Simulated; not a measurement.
# ZnGeP2 (P-4m2): phonons and vibrational spectra

Aim: the vibrations of ZnGeP2 (P-4m2), their spectra, and whether the structure is stable.

Program: an electronic-structure code. Level of theory: DFT LDA, scalar-relativistic, plane waves, PAW. Results are calculated unless marked as measured.

**1. Set-up**

It takes space group P-4m2 (No. 115, tetragonal). The conventional cell has a = 3.847 Å, b = 3.847 Å, c = 5.516 Å, α = 90.00°, β = 90.00°, γ = 90.00°. Nearest to Zn lie 4 P at 2.35 Å. Nearest to Ge lie 4 P at 2.38 Å. P has 2 Zn at 2.35 Å and 2 Ge at 2.38 Å nearest. Farther neighbours are not listed.

Structure file:

```cif
data_structure
_symmetry_space_group_name_H-M 'P 1'
_symmetry_Int_Tables_number 1
_cell_length_a 3.8469
_cell_length_b 3.8469
_cell_length_c 5.5160
_cell_angle_alpha 90.000
_cell_angle_beta 90.000
_cell_angle_gamma 90.000
_cell_volume 81.63
loop_
_atom_site_label
_atom_site_type_symbol
_atom_site_fract_x
_atom_site_fract_y
_atom_site_fract_z
_atom_site_occupancy
Zn1 Zn 0.00000 0.00000 0.00000 1
Ge2 Ge 0.50000 0.50000 0.50000 1
P3 P 0.00000 0.50000 0.24621 1
P4 P 0.50000 0.00000 0.75379 1
```

**2. Bringing the structure to rest, k-mesh 10×10×6, smearing width 0.1 eV**

Harmonic phonons are second derivatives at a point where the forces vanish, and they are wanted at zero stress, so atoms and cell are relaxed first.

Contents of input.yaml:

```yaml
crystal:
  lattice:
    - [3.846949, 0.0, 0.0]
    - [0.0, 3.846949, 0.0]
    - [0.0, 0.0, 5.515971]
  atoms:
    - { symbol: Zn, position: [0.0, 0.0, 0.0] }
    - { symbol: Ge, position: [0.5, 0.5, 0.5] }
    - { symbol: P, position: [0.0, 0.5, 0.24621] }
    - { symbol: P, position: [0.5, 0.0, 0.75379] }
kpoints:
  mp_grid: { grid: [10, 10, 6] }
hamiltonian:
  xc: lda
scf:
  occupations: { method: gaussian, width: 0.1 }
output:
  forces: true
  stress: true
  eigenvalues: true
relax:
  adjacent_minimum: "off"
  f_tol: 0.005
  max_steps: 80
  cell: { stress_tol: 0.05 }
```

Launch:

```
$ dft run input.yaml --threads 4 --pin off --max-ram 7168MiB --backend cpu --events-out ev --progress --plain --runs-dir out
```

Numbers of over 12 decimals in the logs are rounded to 6 here.

What it wrote:

```text
Engine: dft, aarch64-unknown-linux-gnu
Pseudopotentials: kind: paw
Pseudopotential: Zn, paw, valence charge 12, recommended cutoff 420 eV (normal), Zn.paw
Pseudopotential: Ge, paw, valence charge 14, recommended cutoff 420 eV (normal), Ge.paw
Pseudopotential: P, paw, valence charge 5, recommended cutoff 420 eV (normal), P.paw
Functional definition: SPW92
  exchange = slater_x
  correlation = pw_c
Crystal: 4 atoms, lattice volume = 81.631 Å³
Basis set: ecut = 420 eV, 1595 PW (Γ)
Bands: 22, of which v1, the nominal top of the filled ones, is band 18 counted from 1 (17 counted from 0)
Symmetry: 8 space group operations
Space group: P-4m2 (ITA 115), of the structure as read, at distance tolerance 4.3e-5 Å
k-points: 84 of 600 (time reversal used)
Non-local potential: Zn, projectors of the file, l = 0: 2, l = 1: 2, l = 2: 3, l = 3: 1
Non-local potential: Ge, projectors of the file, l = 0: 2, l = 1: 2, l = 2: 3, l = 3: 1
Non-local potential: P, projectors of the file, l = 0: 2, l = 1: 2, l = 2: 2
PAW form: soft (Blöchl's): semilocal exchange-correlation on the pseudo side does not see the compensation charge
PAW frozen core: Zn, regenerated for the run's functional, and the local potential with it (the file was generated under x = pbe(κ = 0.804, μ = 0.219515), c = pbe(β = 0.066725))
PAW frozen core: Ge, regenerated for the run's functional, and the local potential with it (the file was generated under x = pbe(κ = 0.804, μ = 0.219515), c = pbe(β = 0.066725))
PAW frozen core: P, regenerated for the run's functional, and the local potential with it (the file was generated under x = pbe(κ = 0.804, μ = 0.219515), c = pbe(β = 0.066725))
PAW one-centre angular grid: Zn, 590 points (default); XC on 64 Gauss nodes
PAW one-centre angular grid: Ge, 590 points (default); XC on 64 Gauss nodes
PAW one-centre angular grid: P, 110 points (default); XC on 64 Gauss nodes
Initial density: superposition of atomic densities (neutral atoms: chi_scale 0, normalization atom), corrected by the library's trained network
Initial wavefunctions: pseudopotential atomic-orbital guess
Functional: x = slater, c = lda
SCF iter   1: F=—  HF=-8914.593245 eV  |F-HF|=—  |Δ(HF+E_count)|=         —  Δρ=5.44e-3  dr2=1.96e-2  ethr=1.77e-3  ⟨swp⟩=6.2  Hψ=9674  notcnv=0
preconditioner: auto → Kerker (q_TF=auto, 2.380 Å⁻¹)  [metal: Δε(μ)=0.091 eV  Ē_g=9.094 eV  σ=0.100 eV  W_gap=0.45  n_scr=20 (ndim 8)  ℏωp=21.0 eV  f_vac=0.008  D(μ)=0.14/eV (n_scr^D=0)]
SCF iter   2: F=—  HF=-8914.586984 eV  |F-HF|=—  |Δ(HF+E_count)|=   6.26e-3  Δρ=2.91e-3  dr2=7.50e-3  ethr=5.45e-5  ⟨swp⟩=2.3  Hψ=3179  notcnv=0
SCF iter   3: F=—  HF=-8914.585797 eV  |F-HF|=—  |Δ(HF+E_count)|=   1.19e-3  Δρ=1.97e-3  dr2=1.63e-3  ethr=2.08e-5  ⟨swp⟩=2.0  Hψ=2785  notcnv=0
SCF iter   4: F=—  HF=-8914.584826 eV  |F-HF|=—  |Δ(HF+E_count)|=   9.71e-4  Δρ=3.57e-4  dr2=1.91e-4  ethr=4.53e-6  ⟨swp⟩=2.1  Hψ=2793  notcnv=0
SCF iter   5: F=—  HF=-8914.584800 eV  |F-HF|=—  |Δ(HF+E_count)|=   2.57e-5  Δρ=1.39e-4  dr2=3.42e-5  ethr=5.30e-7  ⟨swp⟩=2.9  Hψ=2868  notcnv=0
SCF iter   6: F=—  HF=-8914.584793 eV  |F-HF|=—  |Δ(HF+E_count)|=   6.98e-6  Δρ=6.42e-5  dr2=5.88e-6  ethr=9.49e-8  ⟨swp⟩=2.1  Hψ=3211  notcnv=0
SCF iter   7: F=—  HF=-8914.584793 eV  |F-HF|=—  |Δ(HF+E_count)|=   7.04e-7  Δρ=2.11e-5  dr2=4.06e-7  ethr=1.63e-8  ⟨swp⟩=2.0  Hψ=3380  notcnv=0
SCF iter   8: F=-8914.584793 eV  HF=-8914.584793 eV  |F-HF|=2.79e-8  |Δ(HF+E_count)|=   5.82e-8  Δρ=8.33e-6  dr2=8.08e-8  ethr=2.78e-10  ⟨swp⟩=7.0  Hψ=8956  notcnv=0
SCF 1 converged in 8 iterations: F = -8914.584793 eV  dr2 = 8.08e-8
  greatest PAW one-centre occupation: 0.998 electrons in one spin orbital (limit 2), on the Ge atom at site 1 (counted from 0), in its partial waves of l = 2
relax step   1: F+E_penalty+E_count = -8914.58479258 eV  Δ(F+E_penalty+E_count) = +0.000e0 eV  max|allowed force component| = 1.376e-1 eV/Å  Δτ_max = 0.0000 Å  P = -4.822 GPa  Ω = 81.631 Å³  (8 SCF iters, dr2 threshold 1.00e-7 eV, accepted)
Crystal: 4 atoms, lattice volume = 78.230 Å³
Basis set: ecut = 420 eV, 1507 PW (Γ)
Initial density: handed on by an earlier stage of this run
Initial wavefunctions: those handed on with the density
iter 1 solved again at ethr=2.35e-5 eV; its pass at ethr=3.10e-3 eV (dr2=8.47e-3 eV) is discarded
SCF iter   1: F=—  HF=-8914.660932 eV  |F-HF|=—  |Δ(HF+E_count)|=         —  Δρ=3.47e-3  dr2=8.49e-3  ethr=2.35e-5  ⟨swp⟩=2.0  Hψ=11077  notcnv=0
preconditioner: auto → Kerker (q_TF=auto, 2.397 Å⁻¹)  [metal: Δε(μ)=0.083 eV  Ē_g=14.522 eV  σ=0.100 eV  W_gap=0.43  n_scr=20 (ndim 8)  ℏωp=25.2 eV  f_vac=0.000  D(μ)=0.09/eV (n_scr^D=0)]
SCF iter   2: F=—  HF=-8914.659044 eV  |F-HF|=—  |Δ(HF+E_count)|=   1.89e-3  Δρ=1.45e-3  dr2=2.40e-3  ethr=2.35e-5  ⟨swp⟩=2.0  Hψ=2387  notcnv=0
SCF iter   3: F=—  HF=-8914.658500 eV  |F-HF|=—  |Δ(HF+E_count)|=   5.44e-4  Δρ=1.28e-3  dr2=9.90e-4  ethr=6.68e-6  ⟨swp⟩=2.0  Hψ=2794  notcnv=0
SCF iter   4: F=—  HF=-8914.658152 eV  |F-HF|=—  |Δ(HF+E_count)|=   3.48e-4  Δρ=3.47e-4  dr2=1.36e-4  ethr=2.75e-6  ⟨swp⟩=2.0  Hψ=2667  notcnv=0
SCF iter   5: F=—  HF=-8914.658141 eV  |F-HF|=—  |Δ(HF+E_count)|=   1.11e-5  Δρ=8.95e-5  dr2=8.24e-6  ethr=3.77e-7  ⟨swp⟩=2.9  Hψ=3350  notcnv=0
SCF iter   6: F=—  HF=-8914.658140 eV  |F-HF|=—  |Δ(HF+E_count)|=   9.14e-7  Δρ=4.47e-5  dr2=8.67e-7  ethr=2.29e-8  ⟨swp⟩=2.0  Hψ=3393  notcnv=0
SCF iter   7: F=-8914.658140 eV  HF=-8914.658140 eV  |F-HF|=2.73e-8  |Δ(HF+E_count)|=   2.75e-7  Δρ=2.50e-5  dr2=2.60e-7  ethr=1.11e-9  ⟨swp⟩=6.9  Hψ=9085  notcnv=0
SCF 2 converged in 7 iterations: F = -8914.658140 eV  dr2 = 2.60e-7
relax step   2: F+E_penalty+E_count = -8914.65814046 eV  Δ(F+E_penalty+E_count) = -7.335e-2 eV  max|allowed force component| = 8.121e-2 eV/Å  Δτ_max = 0.0067 Å  P = -1.725 GPa  Ω = 78.230 Å³  energy of the carried Pulay correction = +1.079e-3 eV  (7 SCF iters, dr2 threshold 4.00e-7 eV, accepted)
Crystal: 4 atoms, lattice volume = 76.447 Å³
Basis set: ecut = 420 eV, 1475 PW (Γ)
iter 1 solved again at ethr=7.82e-6 eV; its pass at ethr=3.10e-3 eV (dr2=2.81e-3 eV) is discarded
SCF iter   1: F=—  HF=-8914.668932 eV  |F-HF|=—  |Δ(HF+E_count)|=         —  Δρ=2.21e-3  dr2=2.97e-3  ethr=7.82e-6  ⟨swp⟩=2.0  Hψ=10624  notcnv=0
preconditioner: auto → Resta (q_TF=auto, 2.406 Å⁻¹)  ε∞=4.0  [insulator: Δε(μ)=0.128 eV  Ē_g=14.624 eV  σ=0.100 eV  W_gap=0.62  n_scr=20 (ndim 8)  ℏωp=25.5 eV  f_vac=0.000  D(μ)=0.07/eV (n_scr^D=0)  ε∞_Penn≈4.0]
SCF iter   2: F=—  HF=-8914.668217 eV  |F-HF|=—  |Δ(HF+E_count)|=   7.15e-4  Δρ=7.40e-4  dr2=5.53e-4  ethr=7.82e-6  ⟨swp⟩=2.1  Hψ=2613  notcnv=0
SCF iter   3: F=—  HF=-8914.668047 eV  |F-HF|=—  |Δ(HF+E_count)|=   1.70e-4  Δρ=6.80e-4  dr2=2.54e-4  ethr=1.54e-6  ⟨swp⟩=2.0  Hψ=2802  notcnv=0
SCF iter   4: F=—  HF=-8914.667972 eV  |F-HF|=—  |Δ(HF+E_count)|=   7.56e-5  Δρ=1.32e-4  dr2=1.72e-5  ethr=7.06e-7  ⟨swp⟩=2.0  Hψ=2552  notcnv=0
SCF iter   5: F=—  HF=-8914.667972 eV  |F-HF|=—  |Δ(HF+E_count)|=   1.09e-7  Δρ=4.48e-5  dr2=1.45e-6  ethr=4.77e-8  ⟨swp⟩=2.9  Hψ=3439  notcnv=0
SCF iter   6: F=-8914.667971 eV  HF=-8914.667972 eV  |F-HF|=2.58e-7  |Δ(HF+E_count)|=   1.06e-7  Δρ=1.53e-5  dr2=1.22e-7  ethr=1.11e-9  ⟨swp⟩=7.2  Hψ=9134  notcnv=0
SCF 3 converged in 6 iterations: F = -8914.667971 eV  dr2 = 1.22e-7
relax step   3: F+E_penalty+E_count = -8914.66797136 eV  Δ(F+E_penalty+E_count) = -9.831e-3 eV  max|allowed force component| = 7.316e-3 eV/Å  Δτ_max = 0.0080 Å  P = +0.228 GPa  Ω = 76.447 Å³  energy of the carried Pulay correction = +1.664e-3 eV  (6 SCF iters, dr2 threshold 4.00e-7 eV, accepted)
[...]
relax step   4: F+E_penalty+E_count = -8914.66805137 eV  Δ(F+E_penalty+E_count) = -8.001e-5 eV  max|allowed force component| = 2.661e-3 eV/Å  Δτ_max = 0.0006 Å  P = -0.006 GPa  Ω = 76.649 Å³  energy of the carried Pulay correction = +1.597e-3 eV  (5 SCF iters, dr2 threshold 1.50e-7 eV, accepted)
Initial wavefunctions: pseudopotential atomic-orbital guess (no wavefunctions were taken with the density)
iter 1 solved again at ethr=1.80e-7 eV; its pass at ethr=3.10e-3 eV (dr2=6.49e-5 eV) is discarded
SCF iter   1: F=—  HF=-8914.666599 eV  |F-HF|=—  |Δ(HF+E_count)|=         —  Δρ=7.01e-5  dr2=6.02e-7  ethr=1.80e-7  ⟨swp⟩=4.4  Hψ=15826  notcnv=0
preconditioner: auto → Resta (q_TF=auto, 2.405 Å⁻¹)  ε∞=4.0  [insulator: Δε(μ)=0.114 eV  Ē_g=14.624 eV  σ=0.100 eV  W_gap=0.57  n_scr=20 (ndim 8)  ℏωp=25.4 eV  f_vac=0.002  D(μ)=0.08/eV (n_scr^D=0)  ε∞_Penn≈4.0]
SCF iter   2: F=—  HF=-8914.666597 eV  |F-HF|=—  |Δ(HF+E_count)|=   1.43e-6  Δρ=5.60e-5  dr2=9.19e-7  ethr=1.67e-9  ⟨swp⟩=2.1  Hψ=3386  notcnv=0
SCF iter   3: F=—  HF=-8914.666597 eV  |F-HF|=—  |Δ(HF+E_count)|=   1.07e-7  Δρ=1.61e-5  dr2=5.34e-8  ethr=1.67e-9  ⟨swp⟩=2.0  Hψ=2762  notcnv=0
SCF iter   4: F=—  HF=-8914.666597 eV  |F-HF|=—  |Δ(HF+E_count)|=   6.70e-8  Δρ=5.47e-6  dr2=1.49e-8  ethr=1.48e-10  ⟨swp⟩=2.0  Hψ=2879  notcnv=0
SCF iter   5: F=—  HF=-8914.666597 eV  |F-HF|=—  |Δ(HF+E_count)|=   7.24e-9  Δρ=1.77e-6  dr2=1.10e-9  ethr=4.14e-11  ⟨swp⟩=2.0  Hψ=3368  notcnv=0
SCF iter   6: F=—  HF=-8914.666597 eV  |F-HF|=—  |Δ(HF+E_count)|=   1.34e-9  Δρ=3.95e-7  dr2=8.80e-11  ethr=3.05e-12  ⟨swp⟩=2.0  Hψ=3366  notcnv=0
SCF iter   7: F=-8914.666597 eV  HF=-8914.666597 eV  |F-HF|=0.00e0  |Δ(HF+E_count)|=  9.09e-12  Δρ=8.96e-8  dr2=3.45e-12  ethr=1.00e-12  ⟨swp⟩=6.5  Hψ=8702  notcnv=0
SCF 5 converged in 7 iterations: F = -8914.666597 eV  dr2 = 3.45e-12
relax step   5: F+E_penalty+E_count = -8914.66659735 eV  Δ(F+E_penalty+E_count) = +1.454e-3 eV  max|allowed force component| = 2.525e-3 eV/Å  Δτ_max = 0.0000 Å  P = -0.014 GPa  Ω = 76.649 Å³  stress off target by 1.54e-2 GPa  SCF on the basis re-selected at this cell (its energy is not comparable with the rows above)  (7 SCF iters)
basis re-selected at this cell: Δ(F+E_penalty+E_count) = +1.454e-3 eV, ΔP = -0.008 GPa vs the last step (what re-selecting the basis moved, of the pressure what is left beyond the Pulay correction that the steps carried, after the strain that the cell walked since its last selection, with what the two solves' SCF thresholds leave and, on support functions, any second-order correction that the steps lacked; it is no m [...]
SCF converged after 7 iterations
Free energy (F): -8914.666597 eV
Harris-Foulkes:  -8914.666597 eV  (|F-HF|=0.00e0)
Internal energy: -8914.666205 eV  (E = F + TS)
E sigma→0 (E₀):  -8914.666401 eV
Entropy (-TS):   -0.000392 eV (-0.098 meV/atom)
Fermi energy:    7.906699 eV
--- Per-component energies (eV) ---
  E_band       = -135.594050
  E_kinetic    = 386.348044
  E_local      = -4580.935490  (includes V_loc(G=0)·N_el)
  E_nonlocal   = 1105.684155
  E_hartree    = 1960.818563
  E_xc         = -335.045152
  E_vxc        = -242.850091  (∫ρ·V_xc dr)
  E_paw        = -4774.129676  (= ΣΔE_a)
  E_vpaw       = -725.477795  (= ΣTr[D̂ρ^β])
  E_aug_tail   = -0.000088  (compensation charges beyond the density's cutoff)
  E_ewald      = -2681.106732
  E_core_change = 3.700171  (= ΣΔE_core)
  E_smearing   = -0.000392  (= −TS)
  E_closure    = 0.000000  (closes the sum)
  Σ components = -8914.666597   (vs F -8914.666597, Δ=0.00e0)
--- Forces (eV/Å), atoms counted from 1 ---
  atom   1  Zn     0.00000000     0.00000000     0.00000000
  atom   2  Ge     0.00000000     0.00000000     0.00000000
  atom   3  P     -0.00000000     0.00000000    -0.00252458
  atom   4  P     -0.00000000     0.00000000     0.00252458
  max |Σ_I F_I| component: 3.82e-16 eV/Å
--- Stress (GPa, compression-positive) ---
       -0.015380       0.000000       0.000000
        0.000000      -0.015380       0.000000
        0.000000       0.000000      -0.011745
  P = ⅓ Tr σ = -0.0142 GPa (-0.142 kbar)
--- Band table (eV; the first three rows and the last of 84) ---
  k-point 0: bands = [... 14 lower, 4.3606, 7.6265, 7.8332, 7.8332, 8.1372, 8.5996, 10.5634, 11.0172]
  k-point 1: bands = [... 14 lower, 4.4690, 6.6336, 7.4586, 7.4586, 8.4954, 8.8528, 11.0894, 11.3582]
  k-point 2: bands = [... 14 lower, 4.7437, 5.2602, 6.7920, 6.7920, 8.6436, 9.1729, 11.2134, 12.0024]
  k-point 83: bands = [... 14 lower, 3.1508, 3.7388, 3.7388, 4.3164, 11.0538, 11.8290, 11.8290, 12.7767]
--- Relaxed structure (4 steps of the walk, 4 accepted, 1 SCFs on fresh bases) ---
  F+E_penalty+E_count = -8914.66659735 eV   max|allowed force component| = 2.525e-3 eV/Å   (the final SCF, on the basis selected at the relaxed cell)
  cell:  # Å, volume = 76.6489 Å³
    - [3.769474, 0.0, 0]
    - [0.0, 3.769474, 0.0]
    - [0, 0.0, 5.394415]
  atoms:
    - { symbol: Zn, position: [0, 0.0, 0] }
    - { symbol: Ge, position: [0.500000, 0.500000, 0.500000] }
    - { symbol: P, position: [0, 0.500000, 0.243672] }
    - { symbol: P, position: [0.500000, 0.0, 0.756328] }
```

The job ended after 53 s (4 threads of Arm Neoverse N1, shared host; peak memory 0.45 GiB).

Step by step:

```
step  energy less that of the first step (eV)  largest force component (eV/Å)  pressure (GPa)  volume (Å³)
   1                                   0.0000                          0.1376           -4.82        81.63
   2                                  -0.0733                          0.0812           -1.72        78.23
   3                                  -0.0832                          0.0073            0.23        76.45
   4                                  -0.0833                          0.0027           -0.01        76.65
  5*                                  -0.0818                          0.0025           -0.01        76.65
```

Relaxation steps marked * repeat the geometry before them on a plane-wave basis chosen anew for their cell, so energy and pressure can jump there.

The run keeps the 8 symmetry operations that it works with, so distortions that break them were not tested.

```
conventional cell, symmetrised  before  after  change
                         a (Å)   3.847  3.769  -2.0 %
                         b (Å)   3.847  3.769  -2.0 %
                         c (Å)   5.516  5.394  -2.2 %
              volume (Å³/atom)   20.41  19.16  -6.1 %
```

The atoms that moved most (Å, as changes of fractional coordinates times the final cell):

```
atom     dx     dy      dz  length
  P3  0.000  0.000  -0.014   0.014
  P4  0.000  0.000   0.014   0.014
```

The relaxed structure:

```xyz
4
Lattice="3.7695 0.0000 0.0000 0.0000 3.7695 0.0000 0.0000 0.0000 5.3944" Properties=species:S:1:pos:R:3 pbc="T T T"
Zn    0.0000    0.0000    0.0000
Ge    1.8847    1.8847    2.6972
P     0.0000    1.8847    1.3145
P     1.8847    0.0000    4.0799
```

Numbers from this step:

* pressure: -0.01417 GPa
* volume per atom: 19.16 Å³
* gap on the k-mesh: 0.1144 eV
* direct gap on mesh: 0.3039 eV

In this step the volume went from 20.41 to 19.16 Å³/atom.

**3. Bringing the structure to rest, k-mesh 8×8×6, smearing width 0.01 eV**

The relaxation is repeated from its end, on the mesh and smearing that suit the cell and gap now reached.

input.yaml, the sections that differ from step 2:

```yaml
crystal:
  lattice:
    - [3.7694737126, 0.0, 0.0]
    - [0.0, 3.7694737126, 0.0]
    - [0.0, 0.0, 5.3944150171]
  atoms:
    - { symbol: Zn, position: [0.0, 0.0, 0.0] }
    - { symbol: Ge, position: [0.5, 0.5, 0.5] }
    - { symbol: P, position: [0.0, 0.5, 0.2436724251] }
    - { symbol: P, position: [0.5, 0.0, 0.7563275749] }
kpoints:
  mp_grid: { grid: [8, 8, 6] }
scf:
  occupations: { method: gaussian, width: 0.01 }
# hamiltonian, output, relax: as in step 2
```

What it wrote:

```text
[...]
Crystal: 4 atoms, lattice volume = 76.649 Å³
Basis set: ecut = 420 eV, 1475 PW (Γ)
Bands: 22, of which v1, the nominal top of the filled ones, is band 18 counted from 1 (17 counted from 0)
Symmetry: 8 space group operations
[...]
k-points: 60 of 384 (time reversal used)
[...]
--- Relaxed structure (2 steps of the walk, 2 accepted, 1 SCFs on fresh bases) ---
[...]
cell:  # Å, volume = 76.6325 Å³
    - [3.769765, 0, 0]
    - [0, 3.769765, 0]
    - [0, 0, 5.392426]
  atoms:
    - { symbol: Zn, position: [0, 0, 0.0] }
    - { symbol: Ge, position: [0.5, 0.5, 0.5] }
    - { symbol: P, position: [0, 0.5, 0.243673] }
    - { symbol: P, position: [0.5, 0, 0.756327] }
[key lines of the parts left out:]
SCF converged after 4 iterations
Free energy (F): -8914.664540 eV
Fermi energy:    7.893318 eV
P = ⅓ Tr σ = -0.0101 GPa (-0.101 kbar)
```

Run time: 23 s. Hardware: 4 threads; peak memory 0.41 GiB.

Little changed from the start: no atom moved by 0.005 Å and no cell edge by 0.1 %.

This step gave:

```yaml
pressure: -0.01009 GPa
gap_on_the_k_mesh: 0.1139 eV
direct_gap_on_mesh: 0.3024 eV
```

In this step the volume went from 19.16 to 19.16 Å³/atom.

**4. Tight relaxation**

Phonons need a cell at rest on their own settings, so the relaxation is repeated with tight tolerances on forces and stress, using the mesh and the filling of the phonon run that follows.

input.yaml, the sections that differ from step 3:

```yaml
crystal:
  lattice:
    - [3.7697648965, 0.0, 0.0]
    - [0.0, 3.7697648965, 0.0]
    - [0.0, 0.0, 5.3924264937]
  atoms:
    - { symbol: Zn, position: [0.0, 0.0, 0.0] }
    - { symbol: Ge, position: [0.5, 0.5, 0.5] }
    - { symbol: P, position: [0.0, 0.5, 0.2436732855] }
    - { symbol: P, position: [0.5, 0.0, 0.7563267145] }
relax:
  adjacent_minimum: "off"
  f_tol: 0.001
  max_steps: 60
  cell: { stress_tol: 0.01 }
# kpoints, hamiltonian, scf, output: as in step 3
```

What it wrote:

```text
[...]
Crystal: 4 atoms, lattice volume = 76.632 Å³
Basis set: ecut = 420 eV, 1475 PW (Γ)
Bands: 22, of which v1, the nominal top of the filled ones, is band 18 counted from 1 (17 counted from 0)
Symmetry: 8 space group operations
[...]
k-points: 60 of 384 (time reversal used)
[...]
--- Relaxed structure (2 steps of the walk, 2 accepted, 1 SCFs on fresh bases) ---
[...]
cell:  # Å, volume = 76.6269 Å³
    - [3.769626, 0.0, 0]
    - [0.0, 3.769626, 0.0]
    - [0, 0.0, 5.392434]
  atoms:
    - { symbol: Zn, position: [0, 0.0, 0] }
    - { symbol: Ge, position: [0.5, 0.5, 0.5] }
    - { symbol: P, position: [0, 0.5, 0.243658] }
    - { symbol: P, position: [0.5, 0.0, 0.756342] }
[key lines of the parts left out:]
SCF converged after 5 iterations
Free energy (F): -8914.664535 eV
Fermi energy:    7.894441 eV
P = ⅓ Tr σ = -0.0039 GPa (-0.039 kbar)
```

The job ended after 26 s (4 threads; peak memory 0.41 GiB; 76 s of CPU time).

Little changed from the start: no atom moved by 0.005 Å and no cell edge by 0.1 %.

Numbers from this step:

- pressure: -0.003924 GPa
- gap on the k-mesh: 0.1140 eV
- direct gap on mesh: 0.3027 eV

The largest force component left is 0.40 meV/Å and the pressure is -0.004 GPa, within the tolerances set. The cell now holds 19.16 Å³/atom.

(Continued in part 2 of 2.)

[Logs are printed without paths, hosts, clocks, repeated set-up lines and the standing remarks that a program may print on its own settings, such as how far it seeks lower states.]

[Hosts, paths, dates, database ids (printed as entryN), source tags and the programs' standing remarks are cut or masked in the printed files.]
